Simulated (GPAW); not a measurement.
## CdTe (P6_3mc): changed settings of a GW run in GPAW

What do changed inputs do to GW on CdTe (P6_3mc)?

Method: LDA and many-body steps on it, plane waves, in GPAW 26.7.0.

### 1. Starting point

The structure is hexagonal, space group P6_3mc (No. 186). Conventional cell: a = 4.633 Å, b = 4.633 Å, c = 7.602 Å, α = 90.00°, β = 90.00°, γ = 120.00°. Nearest to Cd lie 4 Te at 2.84 to 2.85 Å. Te has 4 Cd at 2.84 to 2.85 Å nearest. Farther neighbours and most contacts between anions are not listed.

Coordinates:

```
Cd Te
1.0
     4.63327    0.00000    0.00000
    -2.31663    4.01253    0.00000
     0.00000    0.00000    7.60243
Cd Te
2 2
Direct
  0.33333 0.66667 0.00036
  0.66667 0.33333 0.50036
  0.33333 0.66667 0.37464
  0.66667 0.33333 0.87464
```

The cell and positions are those that the Materials Project relaxed with its own functionals (PBE, PBE+U or r2SCAN), kept fixed. This is not the form that CdTe usually takes at ambient conditions. Spin-orbit coupling is left out unless a step names it.

### 2. Base

This step: GPAW 26.7.0; G0W0 on LDA, plane waves, PAW.

G0W0 replaces the xc potential by the self-energy, built once from these orbitals. Only a window of levels is corrected, while the sums run over the empty bands that the input names.

File run.py:

```python
import json
import numpy as np
from gpaw.mpi import world
from gpaw.response.g0w0 import G0W0

gw = G0W0('full.gpw',
    filename='gw',
    kpts=[0],
    bands=(16, 20),
    ecut=100,
    nbands=320,
    integrate_gamma='WS',
    mpa={'npoles': 4, 'wrange': [0, 40], 'varpi': 20.0, 'eta0': 0.01, 'eta_rest': 1.0, 'alpha': 1})
gw.calculate()
res = {mode: {k: v for k, v in r.items() if k != 'sigma_eskwn'}
       for mode, r in gw.all_results.items()}

if world.rank == 0:
    with open('result.json', 'w') as f:
        json.dump(res, f, default=lambda x: x.tolist())
```

Command:

```
mpirun -n 8 gpaw python run.py
```

Numbers of over 12 decimals in the logs are rounded to 6 here.

What it wrote:

```text
Using integrator: PointIntegrator
FrequencyGridDescriptor(from 0.000+0.010j to 40.000+20.000j eV, 8 points)
Nonperiodic BCs:  [False False False]
Using integrator: PointIntegrator
FrequencyGridDescriptor(from 0.000+0.010j to 40.000+20.000j eV, 8 points)
Nonperiodic BCs:  [False False False]
  ___  _ _ _
 |   || | | |
 | | || | | |
 |__ ||_____|
 |___|

BZ k-points: Symmetries present (total): 6

  [... matrices ...]
18 k-points: 3 x 3 x 2 Monkhorst-Pack grid + [0.000000,0.000000,1/4]
6 k-points in the irreducible part of the Brillouin zone
       k-points in crystal coordinates                weights
   0:     0.00000000    0.00000000    0.00000000          1/18
   1:     0.00000000    0.00000000    0.50000000          1/18
   2:     0.33333333    0.00000000    0.00000000          6/18
   3:     0.33333333    0.00000000    0.50000000          6/18
   4:     0.33333333    0.33333333    0.00000000          2/18
   5:     0.33333333    0.33333333    0.50000000          2/18

Distributing spins, k-points and bands (1 x 1 x 4) over 8 processes
Number of blocks: 1

Quasi particle states:
k-points (IBZ indices): [0]
Band range: (16, 20)
  [... matrices ...]
Computational parameters:
Plane wave cut-off: 100 eV
Number of bands: 320
Coulomb cutoff: None
Broadening: 0.1 eV

fxc modes: GW
Kernel: RPA
Using multipole approximation:
  Number of poles: 4
  Energy range: Re(E[-1]) = 1.470 Hartree
  Imaginary range: Im(E[-1]) = 0.735 Hartree
  Imaginary shift: Im(E[1]) = 0.037 Hartree
  Imaginary Origin shift: Im(E[0])= 0.000 Hartree
Summing all q:

Calculating screened Coulomb potential
No Coulomb truncation
FrequencyGridDescriptor(from 0.000+0.010j to 40.000+20.000j eV, 8 points)
Removing empty qpoint cache files...

Calculating chi0 body with:
    Ground state adapter containing:
    Number of spins: 1
    Number of kpoints: 18
    Number of irreducible kpoints: 6
    Number of completely occupied states: 18
    Number of partially occupied states: 18
    Occupied states memory: 6.328125 M / cpu

    Linear response parametrization:
    q_c: [0.0, 0.0, 0.0]
    Number of frequency points: 8
    Planewave cutoff: 100.0
    Number of bands: 320
    Number of planewaves: 313
    Broadening (eta): 1e-06
    comm.size: 8
    kncomm.size: 8
    blockcomm.size: 1

    Memory estimate of potentially large arrays:
        chi0_wGG: 11.959106 M / cpu
Integrating chi0 body.

Symmetries of q_c:
    Direct symmetries (Uq -> q): 6
    Indirect symmetries (TUq -> q): 6
In total 12 allowed symmetries.

  [... matrices ...]
6 groups of equivalent kpoints. 66.666667% reduction.

Integral kind: response function
Integrating chi0 head and wings.

Symmetries of q_c:
    Direct symmetries (Uq -> q): 6
    Indirect symmetries (TUq -> q): 6
In total 12 allowed symmetries.

  [... matrices ...]
6 groups of equivalent kpoints. 66.666667% reduction.

Integral kind: response function wings

Calculating chi0 body with:
    Ground state adapter containing:
    Number of spins: 1
    Number of kpoints: 18
    Number of irreducible kpoints: 6
    Number of completely occupied states: 18
    Number of partially occupied states: 18
    Occupied states memory: 6.328125 M / cpu

[... the further q-points ...]

Results:
f:      Occupation numbers
eps:     KS-eigenvalues [eV]
vxc:     KS vxc [eV]
exx:     Exact exchange [eV]
sigma:   Self-energies [eV]
dsigma:  Self-energy derivatives
Z:       Renormalization factors
qp:      QP-energies [eV]

k-point 0 (0): (0.000, 0.000, 0.000)                GW
band       f     eps     vxc     exx   sigma  dsigma       Z      qp
                                                                   GW
  16   1.000   3.055 -16.051 -17.801   1.532  -0.329   0.752   2.891
  17   1.000   3.055 -16.051 -17.801   1.532  -0.329   0.752   2.891
  18   0.000   3.489 -13.846  -9.547  -3.425  -0.293   0.773   4.165
  19   0.000   4.496 -12.556  -8.162  -3.680  -0.300   0.769   5.045
```

Elapsed: 93 s, on 8 MPI ranks of Arm Neoverse V2, shared host; peak memory 3.7 GiB; 12 min of CPU time.

Numbers from this step:

- G0W0 gap on the points computed: 1.274 eV
- least direct G0W0 gap on the computed points: 1.274 eV
- Z at the valence top: 0.7523
- Z at the conduction bottom: 0.7731
- starting gap on the mesh: 0.4341 eV
- k of the valence top: 0, 0, 0
- k of the conduction bottom: 0, 0, 0

The gap on the mesh goes from 0.43 eV to 1.27 eV, a correction of +0.84 eV.

### 3. Number of poles

run.py, as its differences from that of step 2:

```diff
@@ -12,3 +12,3 @@
     integrate_gamma='WS',
-    mpa={'npoles': 4, 'wrange': [0, 40], 'varpi': 20.0, 'eta0': 0.01, 'eta_rest': 1.0, 'alpha': 1})
+    mpa={'npoles': 8, 'wrange': [0, 30], 'varpi': 20.0, 'eta0': 0.01, 'eta_rest': 1.0, 'alpha': 1})
 gw.calculate()
```

Command:

```
mpirun -n 8 gpaw python run.py
```

What it wrote:

```text
Using integrator: PointIntegrator
FrequencyGridDescriptor(from 0.000+0.010j to 30.000+20.000j eV, 16 points)
Nonperiodic BCs:  [False False False]
Using integrator: PointIntegrator
FrequencyGridDescriptor(from 0.000+0.010j to 30.000+20.000j eV, 16 points)
Nonperiodic BCs:  [False False False]
  ___  _ _ _
 |   || | | |
 | | || | | |
 |__ ||_____|
 |___|

BZ k-points: Symmetries present (total): 6

  [... matrices ...]
18 k-points: 3 x 3 x 2 Monkhorst-Pack grid + [0.000000,0.000000,1/4]
6 k-points in the irreducible part of the Brillouin zone
       k-points in crystal coordinates                weights
   0:     0.00000000    0.00000000    0.00000000          1/18
   1:     0.00000000    0.00000000    0.50000000          1/18
   2:     0.33333333    0.00000000    0.00000000          6/18
   3:     0.33333333    0.00000000    0.50000000          6/18
   4:     0.33333333    0.33333333    0.00000000          2/18
   5:     0.33333333    0.33333333    0.50000000          2/18

Distributing spins, k-points and bands (1 x 1 x 4) over 8 processes
Number of blocks: 1

Quasi particle states:
k-points (IBZ indices): [0]
Band range: (16, 20)
  [... matrices ...]
Computational parameters:
Plane wave cut-off: 100 eV
Number of bands: 320
Coulomb cutoff: None
Broadening: 0.1 eV

fxc modes: GW
Kernel: RPA
Using multipole approximation:
  Number of poles: 8
  Energy range: Re(E[-1]) = 1.102 Hartree
  Imaginary range: Im(E[-1]) = 0.735 Hartree
  Imaginary shift: Im(E[1]) = 0.037 Hartree
  Imaginary Origin shift: Im(E[0])= 0.000 Hartree
Summing all q:

Calculating screened Coulomb potential
No Coulomb truncation
FrequencyGridDescriptor(from 0.000+0.010j to 30.000+20.000j eV, 16 points)
Removing empty qpoint cache files...

Calculating chi0 body with:
    Ground state adapter containing:
    Number of spins: 1
    Number of kpoints: 18
    Number of irreducible kpoints: 6
    Number of completely occupied states: 18
    Number of partially occupied states: 18
    Occupied states memory: 6.328125 M / cpu

    Linear response parametrization:
    q_c: [0.0, 0.0, 0.0]
    Number of frequency points: 16
    Planewave cutoff: 100.0
    Number of bands: 320
    Number of planewaves: 313
    Broadening (eta): 1e-06
    comm.size: 8
    kncomm.size: 8
    blockcomm.size: 1

    Memory estimate of potentially large arrays:
        chi0_wGG: 23.918212890625 M / cpu
Integrating chi0 body.

Symmetries of q_c:
    Direct symmetries (Uq -> q): 6
    Indirect symmetries (TUq -> q): 6
In total 12 allowed symmetries.

  [... matrices ...]
6 groups of equivalent kpoints. 66.666667% reduction.

Integral kind: response function
Integrating chi0 head and wings.

Symmetries of q_c:
    Direct symmetries (Uq -> q): 6
    Indirect symmetries (TUq -> q): 6
In total 12 allowed symmetries.

  [... matrices ...]
6 groups of equivalent kpoints. 66.666667% reduction.

Integral kind: response function wings

Calculating chi0 body with:
    Ground state adapter containing:
    Number of spins: 1
    Number of kpoints: 18
    Number of irreducible kpoints: 6
    Number of completely occupied states: 18
    Number of partially occupied states: 18
    Occupied states memory: 6.328125 M / cpu

[... the further q-points ...]

Results:
f:      Occupation numbers
eps:     KS-eigenvalues [eV]
vxc:     KS vxc [eV]
exx:     Exact exchange [eV]
sigma:   Self-energies [eV]
dsigma:  Self-energy derivatives
Z:       Renormalization factors
qp:      QP-energies [eV]

k-point 0 (0): (0.000, 0.000, 0.000)                GW
band       f     eps     vxc     exx   sigma  dsigma       Z      qp
                                                                   GW
  16   1.000   3.055 -16.051 -17.801   1.535  -0.360   0.735   2.896
  17   1.000   3.055 -16.051 -17.801   1.535  -0.360   0.735   2.896
  18   0.000   3.489 -13.846  -9.547  -3.404  -0.316   0.760   4.169
  19   0.000   4.496 -12.556  -8.162  -3.653  -0.325   0.755   5.055
```

It took 2.9 min on 8 MPI ranks; peak memory 7.8 GiB.

This step gave:

```yaml
g0w0_gap_on_the_points_computed: 1.273 eV
least_direct_g0w0_gap_on_the_computed_points: 1.273 eV
z_at_the_valence_top: 0.7352
z_at_the_conduction_bottom: 0.7596
starting_gap_on_the_mesh: 0.4341 eV
k_of_the_valence_top: 0, 0, 0
k_of_the_conduction_bottom: 0, 0, 0
```

Against G0W0 in GPAW (3×3×2 mesh, 320 bands, screening to 100 eV, multipole), the gap moves by −0.001 eV.

### 4. Side by side

Times are wall times on 8 MPI ranks of Arm Neoverse V2, shared host, good to a factor of about two.

```tsv
run	mesh	bands	screening cutoff (eV)	DFT gap (eV)	gap on the mesh (eV)	direct (eV)	time
base	3×3×2	320	100	0.434	1.274	1.274	93 s
number of poles	3×3×2	320	100	0.434	1.273	1.273	2.9 min
```

### 5. What came out

- base: 1.274 eV
- number of poles: 1.273 eV
- known limits: not at the basis limit; no spin-orbit coupling; coarse k mesh

**Reading.** Number of poles: −0.001 eV against base. Bands and cutoff are finite, so the gap is not at the basis limit. The miss can reach some tenths of an eV and take either sign; the mesh is an error of its own. These stock PAW sets were not made for GW; the filled d or f shell of Te lies in the frozen core, which bears on start and correction. In the G0W0 runs levels were corrected at 1 k point alone, so a gap called «on the mesh» is the least over those, and an edge elsewhere would be missed. The 3×3×2 mesh is coarse for this cell, which bears on the long-range parts of exchange and screening. The many-body steps are scalar-relativistic: spin-orbit coupling is not in them.

[Paths, hosts, dates, memory and timing lines, banners, echoed tables and standing remarks are left out of the program output.]

[Logs are printed without paths, hosts, clocks, repeated set-up lines and the standing remarks that a program may print on its own settings, such as how far it seeks lower states.]

[Runs of the session that timed out or met a known fault of the program may be left out.]

[Hosts, paths, dates, database ids (printed as entryN), source tags and the programs' standing remarks are cut or masked in the printed files.]
